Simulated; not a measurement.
Related calculations, starting from GaN (P6_3mc).

The database entry behind the starting cell has ideal inner coordinates that were not refined, so it need not match the best structure at ambient conditions.

It takes space group P6_3mc (No. 186, hexagonal). Conventional cell: a = 3.190 Å, b = 3.190 Å, c = 5.189 Å, α = 90.00°, β = 90.00°, γ = 120.00°. Nearest to Ga lie 4 N at 1.95 Å. Nearest to N lie 4 Ga at 1.95 Å. Farther neighbours and most contacts between anions are not listed.

```
Ga N
1.0
     3.19000    0.00000    0.00000
    -1.59500    2.76262    0.00000
     0.00000    0.00000    5.18900
Ga N
2 2
Direct
  0.66667 0.33333 0.00000
  0.33333 0.66667 0.50000
  0.66667 0.33333 0.37500
  0.33333 0.66667 0.87500
```

The cell and positions come from the Crystallography Open Database and are kept as given unless a step says otherwise.

Gaps on one mesh (9×9×4 mesh, 190 empty bands, screening to 150 eV, PAW set soft_1 files) as the start is changed. Program: an electronic-structure code.

```
                                  run  exact-exchange fraction  start gap (eV)  G0W0 gap (eV)
                                  PBE                        0           1.891          3.041
 PBE with 5 % screened exact exchange                     0.05           2.131          3.162
PBE with 10 % screened exact exchange                      0.1           2.376          3.281
PBE with 30 % screened exact exchange                      0.3           3.413          3.744
PBE with 60 % screened exact exchange                      0.6           5.102          4.398
```

Q: Fit the last column against the exact-exchange fraction by a straight line and predict the withheld run, PBE with 40 % screened exact exchange (exact-exchange fraction = 0.4). How good is the prediction?

Least squares: the means are x = 0.21 and y = 3.525 eV; Σ(x − x̄)(y − ȳ) = 0.547 and Σ(x − x̄)² = 0.242, so the slope is 2.26.

G0W0: 3.050 +2.2603 x eV, with an r.m.s. residual of 0.009 eV. It predicts 3.955 eV; the run gave 3.967 eV, a miss of +0.012 eV, 1 % of the range of the series. The prediction is good.

The start's gap rises by 5.36 eV per unit and the G0W0 gap by 2.26 eV, 42 % of it: G0W0 removes part of the dependence on its start, not all.

Limits: not at the basis limit; no spin-orbit coupling.

Wall times in the study that this comes from, which may hold more runs than are used here (G0W0, GaN, 4 atoms, k-mesh 9×9×4, cutoff 420 eV, 190 empty bands, screening cutoff 150 eV, contour deformation), all on 1 × NVIDIA H100 80GB HBM3 (shared by up to 3 runs) with 4 threads of AMD EPYC 7R13 (Zen 3), shared host:

| level | runs | wall time |
| --- | --- | --- |
| PBE | 1 | 28 s |
| screened hybrid | 5 | 52 to 78 s each |

[Paths, hosts, dates, memory and timing lines, banners, echoed tables and standing remarks are left out of the program output.]

[Logs are printed without paths, hosts, clocks, repeated set-up lines and the standing remarks that a program may print on its own settings, such as how far it seeks lower states.]

[Runs of the session that timed out or met a known fault of the program may be left out.]

[Cells called generated may have been cut or substituted from an entry of the Crystallography Open Database or the Materials Project.]

[Hosts, paths, dates, database ids (printed as entryN), source tags and the programs' standing remarks are cut or masked in the printed files.]
